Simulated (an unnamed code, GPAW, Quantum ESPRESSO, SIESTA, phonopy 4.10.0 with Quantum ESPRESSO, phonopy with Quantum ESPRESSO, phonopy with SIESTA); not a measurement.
# Osmium (P6_3/mmc): bases and programs for finite displacements

Aim: the phonons of Osmium (P6_3/mmc) from the forces of several programs and bases.

Method: DFT LDA, plane waves, GBRV ultrasoft pseudopotentials (first level), in Quantum ESPRESSO 7.5.

## Step 1: Set-up

It takes space group P6_3/mmc (No. 194, hexagonal). The conventional cell has a = 2.734 Å, b = 2.734 Å, c = 4.320 Å, α = 90.00°, β = 90.00°, γ = 120.00°. Nearest to Os lie 12 Os at 2.68 to 2.73 Å.

As a file:

```cif
data_structure
_symmetry_space_group_name_H-M 'P 1'
_symmetry_Int_Tables_number 1
_cell_length_a 2.7341
_cell_length_b 2.7341
_cell_length_c 4.3197
_cell_angle_alpha 90.000
_cell_angle_beta 90.000
_cell_angle_gamma 120.000
_cell_volume 27.96
loop_
_atom_site_label
_atom_site_type_symbol
_atom_site_fract_x
_atom_site_fract_y
_atom_site_fract_z
_atom_site_occupancy
Os1 Os 0.33333 0.66667 0.25000 1
Os2 Os 0.66667 0.33333 0.75000 1
```

## Step 2: A probe with smearing

A cheap run with smearing and empty bands tells whether the crystal has a gap, which sets the smearing width and the k meshes later on.

This step: DFT LDA, scalar-relativistic, plane waves, PAW; PAW set soft_1 (unnamed code).

Input file input.yaml:

```yaml
crystal:
  lattice:
    - [2.7341, 0.0, 0.0]
    - [-1.36705, 2.3678000565, 0.0]
    - [0.0, 0.0, 4.3197]
  atoms:
    - { symbol: Os, position: [0.3333333333, 0.6666666667, 0.25] }
    - { symbol: Os, position: [0.6666666667, 0.3333333333, 0.75] }
kpoints:
  mp_grid: { grid: [9, 9, 4] }
hamiltonian:
  xc: lda
  pseudopotentials: { kind: paw, paw: { folder: soft_1 }, xc_functional: pbe }
scf:
  occupations: { method: gaussian, width: 0.1 }
output:
  forces: true
  stress: true
  eigenvalues: true
```

Started as:

```
$ dft run input.yaml --threads 4 --pin off --max-ram 9216MiB --backend cpu --events-out ev --progress --plain --runs-dir out
```

Numbers of over 12 decimals in the logs are rounded to 6 here.

What it wrote:

```text
Engine: dft, aarch64-unknown-linux-gnu
Pseudopotentials: kind: paw
Pseudopotential: Os, paw, valence charge 16, recommended cutoff 420 eV (normal), soft_1/Os.paw
Functional definition: SPW92
  exchange = slater_x
  correlation = pw_c
Crystal: 2 atoms, lattice volume = 27.965 Å³
Basis set: ecut = 420 eV, 537 PW (Γ)
Bands: 20, of which v1, the nominal top of the filled ones, is band 16 counted from 1 (15 counted from 0)
Symmetry: 24 space group operations
Space group: P63/mmc (ITA 194), of the structure as read, at distance tolerance 3.0e-5 Å
k-points: 36 of 324
Non-local potential: Os, projectors of the file, l = 0: 3, l = 1: 2, l = 2: 2, l = 3: 1
PAW form: soft (Blöchl's): semilocal exchange-correlation on the pseudo side does not see the compensation charge
PAW frozen core: Os, regenerated for the run's functional, and the local potential with it (the file was generated under x = pbe(κ = 0.804, μ = 0.219515), c = pbe(β = 0.066725))
[...]
E_ewald      = -4418.580283
  E_core_change = 0.725646  (= ΣΔE_core)
  E_smearing   = -0.002373  (= −TS)
  E_closure    = 0.000000  (closes the sum)
  Σ components = -22239.073742   (vs F -22239.073742, Δ=0.00e0)
--- Forces (eV/Å), atoms counted from 1 ---
  atom   1  Os     0.00000000    -0.00000000     0.00000000
  atom   2  Os     0.00000000     0.00000000     0.00000000
  max |Σ_I F_I| component: 1.85e-17 eV/Å
--- Stress (GPa, compression-positive) ---
       -8.321882       0.000000       0.000000
        0.000000      -8.321882      -0.000000
        0.000000      -0.000000      -9.633509
  P = ⅓ Tr σ = -8.7591 GPa (-87.591 kbar)
--- Band table (eV; the first three rows and the last of 36) ---
  k-point 0: bands = [... 12 lower, 22.8350, 23.4204, 23.4204, 24.0770, 24.0770, 25.7483, 27.3375, 27.3375]
  k-point 1: bands = [... 12 lower, 22.4368, 22.9885, 22.9885, 23.7906, 25.0288, 25.0288, 27.3335, 27.3335]
  k-point 2: bands = [... 12 lower, 22.3857, 22.3857, 22.3857, 22.3857, 26.5457, 26.5457, 26.5457, 26.5457]
  k-point 35: bands = [... 12 lower, 22.2387, 22.2387, 24.2736, 24.2736, 27.2740, 27.2740, 34.0342, 34.0342]
[key lines of the parts left out:]
SCF converged after 6 iterations
Free energy (F): -22239.073742 eV
Fermi energy:    25.799704 eV
```

The job ended after 1 s (4 threads of Arm Neoverse V1, shared host; peak memory 0.27 GiB; 1.8 s of CPU time).

Worked out from the results:

```
pressure          : -8.759 GPa
volume per atom   : 13.98 Å³
gap on the k-mesh : 0 eV
```

No gap opens on this mesh, so smearing is kept; the start stands at -8.8 GPa.

## Step 3: Relaxing the cell, Quantum ESPRESSO LDA

A level has its own equilibrium cell, which is sought here; levels that aren't relaxed below take the first one's cell. Plane waves with GBRV ultrasoft potentials: the basis doesn't move with the atoms and converges with the cutoff.

This step: DFT LDA, plane waves, GBRV ultrasoft pseudopotentials (Quantum ESPRESSO 7.5).

Input file relax.py:

```python
import os
import numpy as np
from ase.io import read, write
from ase.calculators.espresso import Espresso, EspressoProfile
from ase.constraints import FixSymmetry
from ase.optimize import BFGS
from ase.filters import FrechetCellFilter

def calculator(label):
    return Espresso(profile=EspressoProfile(command='mpirun -n 4 pw.x -nk 4', pseudo_dir=os.path.abspath('pseudo')), directory=label,
                    pseudopotentials={'Os': 'Os.upf'}, kpts=(18, 18, 10),
                    input_data=dict(ecutwfc=54.0, ecutrho=324.0, occupations='smearing', smearing='fd', degauss=0.00735, conv_thr=1e-10,
                                    mixing_beta=0.7, electron_maxstep=200, tprnfor=True, tstress=True, disk_io='none'))

atoms = read('POSCAR')
atoms.set_constraint(FixSymmetry(atoms, symprec=1e-3))
atoms.calc = calculator('relax')
opt = BFGS(FrechetCellFilter(atoms), trajectory='relax.traj')
if not opt.run(fmax=0.002, steps=80):
    raise RuntimeError('relaxation not converged')
print('cell', atoms.cell.cellpar().round(4), 'volume per atom', round(atoms.get_volume() / len(atoms), 4))
```

Input file POSCAR:

```
Os
 1.0000000000000000
     2.7341000000000002    0.0000000000000000    0.0000000000000000
    -1.3670500000000001    2.3678000565000001    0.0000000000000000
     0.0000000000000000    0.0000000000000000    4.3197000000000001
 Os 
   2
Direct
  0.3333333333000000  0.6666666667000000  0.2500000000000000
  0.6666666667000000  0.3333333333000000  0.7499999999999999
```

Started as:

```
$ python relax.py
```

What it wrote:

```text
[clock times left out]
Step          Energy          fmax
BFGS:    0    -5409.181902        0.791481
BFGS:    1    -5409.196210        0.159496
BFGS:    2    -5409.196651        0.017257
BFGS:    3    -5409.196658        0.008327
BFGS:    4    -5409.196659        0.001107
cell [  2.7155   2.7155   4.2909  90.      90.     120.    ] volume per atom 13.7007
```

The steps of the relaxation:

```
step  energy less that of the first step (eV)  volume (Å³)
   1                                   0.0000        27.96
   2                                  -0.0143        27.51
   3                                  -0.0147        27.40
   4                                  -0.0148        27.40
   5                                  -0.0148        27.40
```

```
conventional cell, symmetrised  before  after  change
                         a (Å)   2.734  2.715  -0.7 %
                         b (Å)   2.734  2.715  -0.7 %
                         c (Å)   4.320  4.291  -0.7 %
              volume (Å³/atom)   13.98  13.70  -2.0 %
```

The relaxed structure:

```xyz
2
Lattice="2.7155 0.0000 0.0000 -1.3577 2.3517 0.0000 0.0000 0.0000 4.2909" Properties=species:S:1:pos:R:3 pbc="T T T"
Os    0.0000    1.5678    1.0727
Os    1.3577    0.7839    3.2182
```

Numbers from this step:

| Quantity | Value |
| --- | --- |
| volume per atom | 13.70 Å³ |

The cutoff is raised for this step, since the stress converges more slowly than the forces and a low one would shrink the cell.

## Step 4: Displaced cells, Quantum ESPRESSO LDA (own cell)

Moving one atom of a 2×2×2 supercell by 0.02 Å and reading all forces gives a row of force constants; symmetry keeps the number of cells small.

Input file forces.py:

```python
import os
import numpy as np
from ase.io import read, write
from ase.calculators.espresso import Espresso, EspressoProfile
from glob import glob

def calculator(label):
    return Espresso(profile=EspressoProfile(command='mpirun -n 4 pw.x -nk 4', pseudo_dir=os.path.abspath('pseudo')), directory=label,
                    pseudopotentials={'Os': 'Os.upf'}, kpts=(8, 8, 4),
                    input_data=dict(ecutwfc=40.0, ecutrho=240.0, occupations='smearing', smearing='fd', degauss=0.00735, conv_thr=1e-10,
                                    mixing_beta=0.7, electron_maxstep=200, tprnfor=True, tstress=False, disk_io='none'))

forces = []
for name in sorted(glob('POSCAR-*')):
    atoms = read(name, format='vasp')
    atoms.calc = calculator(name.replace('POSCAR', 'disp'))
    forces.append(atoms.get_forces())
    print(name, 'energy', round(atoms.get_potential_energy(), 6), 'eV  largest force', round(float(abs(forces[-1]).max()), 5), 'eV/A', flush=True)
np.save('forces.npy', np.array(forces))
```

Input file POSCAR:

```
Os
 1.0000000000000000
     2.7154647500678788    0.0000000000000000    0.0000000000000000
    -1.3577324000339397    2.3516614422061890    0.0000000000000000
     0.0000000000000000    0.0000000000000000    4.2909449999999989
 Os 
   2
Direct
  0.3333333333333334  0.6666666666666666  0.2500000000000000
  0.6666666666666667  0.3333333333333333  0.7500000000000000
```

Input file displace.py:

```python
import phonopy
from phonopy.interface.calculator import read_crystal_structure, write_supercells_with_displacements

cell, info = read_crystal_structure('POSCAR', interface_mode='vasp')
ph = phonopy.Phonopy(cell, supercell_matrix=[2, 2, 2], primitive_matrix='P')
ph.generate_displacements(distance=0.02)
write_supercells_with_displacements('vasp', ph.supercell, ph.supercells_with_displacements)
ph.save('phonopy_disp.yaml')
print(len(ph.supercells_with_displacements), 'displaced supercells of', len(ph.supercell), 'atoms')
```

Started as:

```
$ python displace.py
$ python forces.py
```

What it wrote:

```text
POSCAR-001 energy -43273.418588 eV  largest force 0.33049 eV/A
```

The largest force component is 0.33 eV/Å. The forces are taken at 40 Ry, well under the cutoff of the relaxation, so they carry a larger basis error.

## Step 5: From forces to phonons, Quantum ESPRESSO LDA (own cell)

Forces over shifts give the constants, symmetry fills in the rest, and the drift of the forces is removed so that the acoustic modes vanish at Γ. Only wavevectors that fit the supercell are exact.

Input file phonons.py:

```python
import numpy as np
import phonopy

ph = phonopy.load('phonopy_disp.yaml', produce_fc=False, is_nac=False)
f = np.load('forces.npy')
ph.forces = f - f.mean(axis=1, keepdims=True)
ph.produce_force_constants()
ph.symmetrize_force_constants()
ph.run_mesh([2, 2, 2], is_gamma_center=True)
for q, w, x in zip(ph.mesh.qpoints, ph.mesh.weights, ph.mesh.frequencies):
    print('q', np.round(q, 4), 'weight', w, 'THz', np.round(x, 3))
ph.run_mesh([15, 15, 15], is_gamma_center=True)
ph.run_thermal_properties(temperatures=[100, 300], cutoff_frequency=0.05)
for t, F, S, C in zip(*ph.thermal_properties.thermal_properties):
    print(f'T {t:.0f} K  F {F:.3f} kJ/mol  S {S:.3f} J/K/mol  Cv {C:.3f} J/K/mol')
```

Started as:

```
$ python phonons.py
```

What it wrote:

```text
q [0. 0. 0.] weight 1 THz [-0.    -0.     0.     5.094  5.094  6.79 ]
q [-0.5  0.   0. ] weight 3 THz [3.494 4.469 4.772 5.307 5.538 5.552]
q [ 0.   0.  -0.5] weight 1 THz [3.62  3.62  3.62  3.62  5.545 5.545]
q [-0.5  0.  -0.5] weight 3 THz [4.037 4.037 4.656 4.656 6.509 6.509]
T 100 K  F 4.978 kJ/mol  S 20.539 J/K/mol  Cv 32.988 J/K/mol
T 300 K  F -4.346 kJ/mol  S 66.836 J/K/mol  Cv 47.466 J/K/mol
```

Worked out from the results:

```
share of modes beyond 3i cm⁻¹ on the dense interpolated mesh       : 0
lowest frequency on the path                                       : 0 cm⁻¹
highest optical zone-centre mode (no LO-TO term)                   : 226.5 cm⁻¹
lowest optical zone-centre mode                                    : 169.9 cm⁻¹
lowest mode on the q mesh (acoustic ones at the zone centre apart) : 116.5 cm⁻¹
```

No LO-TO term; unit eigenvectors of the mass-weighted matrix. Modes at Γ:

```
mode  frequency (cm⁻¹)
   1               0.0
   2               0.0
   3               0.0
   4             169.9
   5             169.9
   6             226.5
```

Displacements in mode 5 (169.9 cm⁻¹), the largest set to 1:
```
Os1 -0.29 -1.00  0.00
Os2  0.29  1.00  0.00
```

Displacements in mode 6 (226.5 cm⁻¹), the largest set to 1:
```
Os1  0.00  0.00  1.00
Os2  0.00  0.00 -1.00
```

Frequencies (cm⁻¹) at each irreducible wavevector; negative means imaginary. Frequencies by wavevector:

```
q (fractions)  star  mode 1  mode 2  mode 3  mode 4  mode 5  mode 6
        0 0 0     1       0       0       0   169.9   169.9   226.5
     -0.5 0 0     3   116.5   149.1   159.2     177   184.7   185.2
     0 0 -0.5     1   120.7   120.7   120.7   120.7     185     185
  -0.5 0 -0.5     3   134.7   134.7   155.3   155.3   217.1   217.1
```

Phonopy, no LO-TO term. Phonon branches along the path, in cm⁻¹:

```
    point  branch 1  branch 2  branch 3  branch 4  branch 5  branch 6
        Γ         0         0         0       170       170       226
  halfway        82       100       116       178       184       199
        M       117       149       159       177       185       185
  halfway       130       152       156       174       179       193
        K       146       153       153       173       173       197
  halfway        96       112       127       182       185       191
        Γ         0         0         0       170       170       226
  halfway        66        66       109       157       157       219
        A       121       121       121       121       185       185
  halfway       133       133       139       139       199       199
        L       135       135       155       155       217       217
  halfway       128       128       167       167       216       216
        H       124       124       176       176       214       214
  halfway       130       130       148       148       202       202
        A       121       121       121       121       185       185
jump to L       135       135       155       155       217       217
  halfway       129       139       142       177       202       203
        M       117       149       159       177       185       185
jump to H       124       124       176       176       214       214
  halfway       134       134       156       192       199       199
        K       146       153       153       173       173       197
```

The phonon branches as a text plot (rows in cm⁻¹):

```
    222 |**                  ****         *
    212 |  *               **    *      ** ********      *   *
    203 |   *             *           **           *      *   *
    193 |    *    *******         *  *              **     *  ***
    184 |   *******    ****        **                 ***  ***
    175 |****   ******* * *****   *           ***         * *   *
    165 |      **      *       **           **   **      *   *
    156 |        ********                ***               ** * *
    146 |     * *** ****         *     **          *     ****  **
    137 |      *   *    **       *    ******        **   **    *
    127 |    **   *    * *        * **      ***********   *  **
    118 |       **      *          *                   **  **
    109 |    * *         **       *
     99 |   * *           *
     90 |   **             *    **
     80 |  *              **
     71 |  **              **
     61 |  *                *
     52 |                   *  **
     42 | *
     33 | *                    *
     24 |*                   *
     14 |*                   *
      5 |                     *
         Γ      M    K        Γ   A       L    H       A|L M|H  K
```

The lowest mode on the 2×2×2 mesh, acoustic ones at Γ apart, lies at 117 cm⁻¹.

## Step 6: The level's own cell, GPAW LDA

A level has its own equilibrium cell, which is sought here; levels that aren't relaxed below take the first one's cell. Plane waves don't move with the atoms and converge with the cutoff; the PAW setups add fixed atomic parts.

This step: DFT LDA, scalar-relativistic, plane waves, GPAW PAW setups (GPAW 26.7.0).

Input file relax.py:

```python
import os
import numpy as np
from ase.io import read, write
from gpaw import GPAW, PW, FermiDirac
from ase.constraints import FixSymmetry
from ase.optimize import BFGS
from ase.filters import FrechetCellFilter

def calculator(label):
    return GPAW(mode=PW(650), xc='LDA', kpts={'size': (18, 18, 10), 'gamma': True}, occupations=FermiDirac(0.1),
                convergence={'forces': 1e-4, 'density': 1e-7}, maxiter=200, txt=label + '.txt')

atoms = read('POSCAR')
atoms.set_constraint(FixSymmetry(atoms, symprec=1e-3))
atoms.calc = calculator('relax')
opt = BFGS(FrechetCellFilter(atoms), trajectory='relax.traj')
if not opt.run(fmax=0.002, steps=80):
    raise RuntimeError('relaxation not converged')
print('cell', atoms.cell.cellpar().round(4), 'volume per atom', round(atoms.get_volume() / len(atoms), 4))
```

POSCAR is that of step 4.

Started as:

```
$ mpirun -n 4 gpaw python relax.py
```

What it wrote:

```text
[clock times left out]
Step          Energy          fmax
BFGS:    0      -25.439544        0.381163
BFGS:    1      -25.442788        0.071542
BFGS:    2      -25.442909        0.002984
BFGS:    3      -25.442909        0.001304
cell [  2.7072   2.7072   4.2767  90.      90.     120.    ] volume per atom 13.5716
cell [  2.7072   2.7072   4.2767  90.      90.     120.    ] volume per atom 13.5716
cell [  2.7072   2.7072   4.2767  90.      90.     120.    ] volume per atom 13.5716
cell [  2.7072   2.7072   4.2767  90.      90.     120.    ] volume per atom 13.5716
```

The steps of the relaxation:

```
step  energy less that of the first step (eV)  volume (Å³)
   1                                   0.0000        27.40
   2                                  -0.0032        27.19
   3                                  -0.0034        27.14
   4                                  -0.0034        27.14
```

```
conventional cell, symmetrised  before  after  change
                         a (Å)   2.715  2.707  -0.3 %
                         b (Å)   2.715  2.707  -0.3 %
                         c (Å)   4.291  4.277  -0.3 %
              volume (Å³/atom)   13.70  13.57  -0.9 %
```

Final coordinates:

```cif
data_structure
_symmetry_space_group_name_H-M 'P 1'
_symmetry_Int_Tables_number 1
_cell_length_a 2.7072
_cell_length_b 2.7072
_cell_length_c 4.2767
_cell_angle_alpha 90.000
_cell_angle_beta 90.000
_cell_angle_gamma 120.000
_cell_volume 27.14
loop_
_atom_site_label
_atom_site_type_symbol
_atom_site_fract_x
_atom_site_fract_y
_atom_site_fract_z
_atom_site_occupancy
Os1 Os 0.33333 0.66667 0.25000 1
Os2 Os 0.66667 0.33333 0.75000 1
```

Numbers from this step:

```
volume per atom : 13.57 Å³
```

Its volume is 0.9 % below that of the first level. The cutoff is raised for this step, since the stress converges more slowly than the forces and a low one would shrink the cell.

## Step 7: Displaced cells, GPAW LDA (own cell)

Input file forces.py:

```python
import os
import numpy as np
from ase.io import read, write
from gpaw import GPAW, PW, FermiDirac
from glob import glob
from ase.parallel import parprint, world

def calculator(label):
    return GPAW(mode=PW(600), xc='LDA', kpts={'size': (8, 8, 4), 'gamma': True}, occupations=FermiDirac(0.1),
                convergence={'forces': 1e-4, 'density': 1e-7}, maxiter=200, txt=label + '.txt')

forces = []
for name in sorted(glob('POSCAR-*')):
    atoms = read(name, format='vasp')
    atoms.calc = calculator(name.replace('POSCAR', 'disp'))
    forces.append(atoms.get_forces())
    parprint(name, 'energy', round(atoms.get_potential_energy(), 6), 'eV  largest force', round(float(abs(forces[-1]).max()), 5), 'eV/A', flush=True)
if world.rank == 0:
    np.save('forces.npy', np.array(forces))
```

Input file POSCAR:

```
Os
 1.0000000000000000
     2.7071561762059253    0.0000000000000000    0.0000000000000000
    -1.3535780881029627    2.3444660206062733    0.0000000000000000
     0.0000000000000000    0.0000000000000000    4.2766594999999983
 Os 
   2
Direct
  0.3333333333333333  0.6666666666666666  0.2500000000000000
  0.6666666666666666  0.3333333333333333  0.7500000000000001
```

displace.py is that of step 4.

Started as:

```
$ python displace.py
$ mpirun -n 4 gpaw python forces.py
```

What it wrote:

```text

```

The run was cut off at its time limit.

The time allotted to this level ran out, so this level gives no phonons.

[end of part 1 of 2]

[Host names and launcher messages were left out of these logs when they were recorded.]

[Logs are printed without paths, hosts, clocks, repeated set-up lines and the standing remarks that a program may print on its own settings, such as how far it seeks lower states.]

[Hosts, paths, dates, database ids (printed as entryN), source tags and the programs' standing remarks are cut or masked in the printed files.]
